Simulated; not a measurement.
Planning a run of the program on Ge3N4 (I-43d). The input:

```yaml
crystal:
  lattice:
    - [-3.4326, 3.4326, 3.4326]
    - [3.4326, -3.4326, 3.4326]
    - [3.4326, 3.4326, -3.4326]
  atoms:
    - { symbol: Ge, position: [0.25, 0.125, 0.875] }
    - { symbol: Ge, position: [0.875, 0.25, 0.125] }
    - { symbol: Ge, position: [0.75, 0.375, 0.625] }
    - { symbol: Ge, position: [0.625, 0.75, 0.375] }
    - { symbol: Ge, position: [0.125, 0.875, 0.25] }
    - { symbol: Ge, position: [0.375, 0.625, 0.75] }
    - { symbol: "N", position: [0.5552, 0.5552, 0.5552] }
    - { symbol: "N", position: [0.4448, 0.5, 0.0] }
    - { symbol: "N", position: [0.5, 0.0, 0.9448] }
    - { symbol: "N", position: [0.0, 0.4448, 0.5] }
    - { symbol: "N", position: [0.9448, 0.5, 0.0] }
    - { symbol: "N", position: [0.0552, 0.0552, 0.0552] }
    - { symbol: "N", position: [0.0, 0.9448, 0.5] }
    - { symbol: "N", position: [0.5, 0.0, 0.4448] }
kpoints:
  mp_grid: { grid: [4, 4, 4] }
hamiltonian:
  xc: pbesol
scf:
  occupations: { method: fixed }
gw:
  n_empty_bands: 743
  ecut_chi: 160.0
  qp_bands: [v4, c4]
  qp_kpoints: band_edges
  screening: { model: contour_deformation }
```

```sh
dft run input.yaml --threads 3 --pin off --max-ram 92160MiB --backend cuda --events-out ev --progress --plain --runs-dir out --devices 1 --max-vram 13GiB
```

Q: Estimate wall time and host memory on 1 × NVIDIA H100 80GB HBM3 (shared by 6 runs) with 3 threads of AMD EPYC 7R13 (Zen 3), shared host.

It took 87 s; on shared hardware allow 43 s to 2.9 min. Peak host memory was 2.6 GiB. The sizes that set the cost: 3103 plane waves a state, 8 irreducible k points, 805 bands summed, 767 plane waves in the screening and 7 SCF cycles.

The screening grows as filled bands × empty bands × pairs of k points, times the square of the screening basis for the matrix.

[Paths, hosts, dates, memory and timing lines, banners, echoed tables and standing remarks are left out of the program output.]

[Logs are printed without paths, hosts, clocks, repeated set-up lines and the standing remarks that a program may print on its own settings, such as how far it seeks lower states.]

[Runs of the session that timed out or met a known fault of the program may be left out.]

[Cells called generated may have been cut or substituted from an entry of the Crystallography Open Database or the Materials Project.]

[Hosts, paths, dates, database ids (printed as entryN), source tags and the programs' standing remarks are cut or masked in the printed files.]
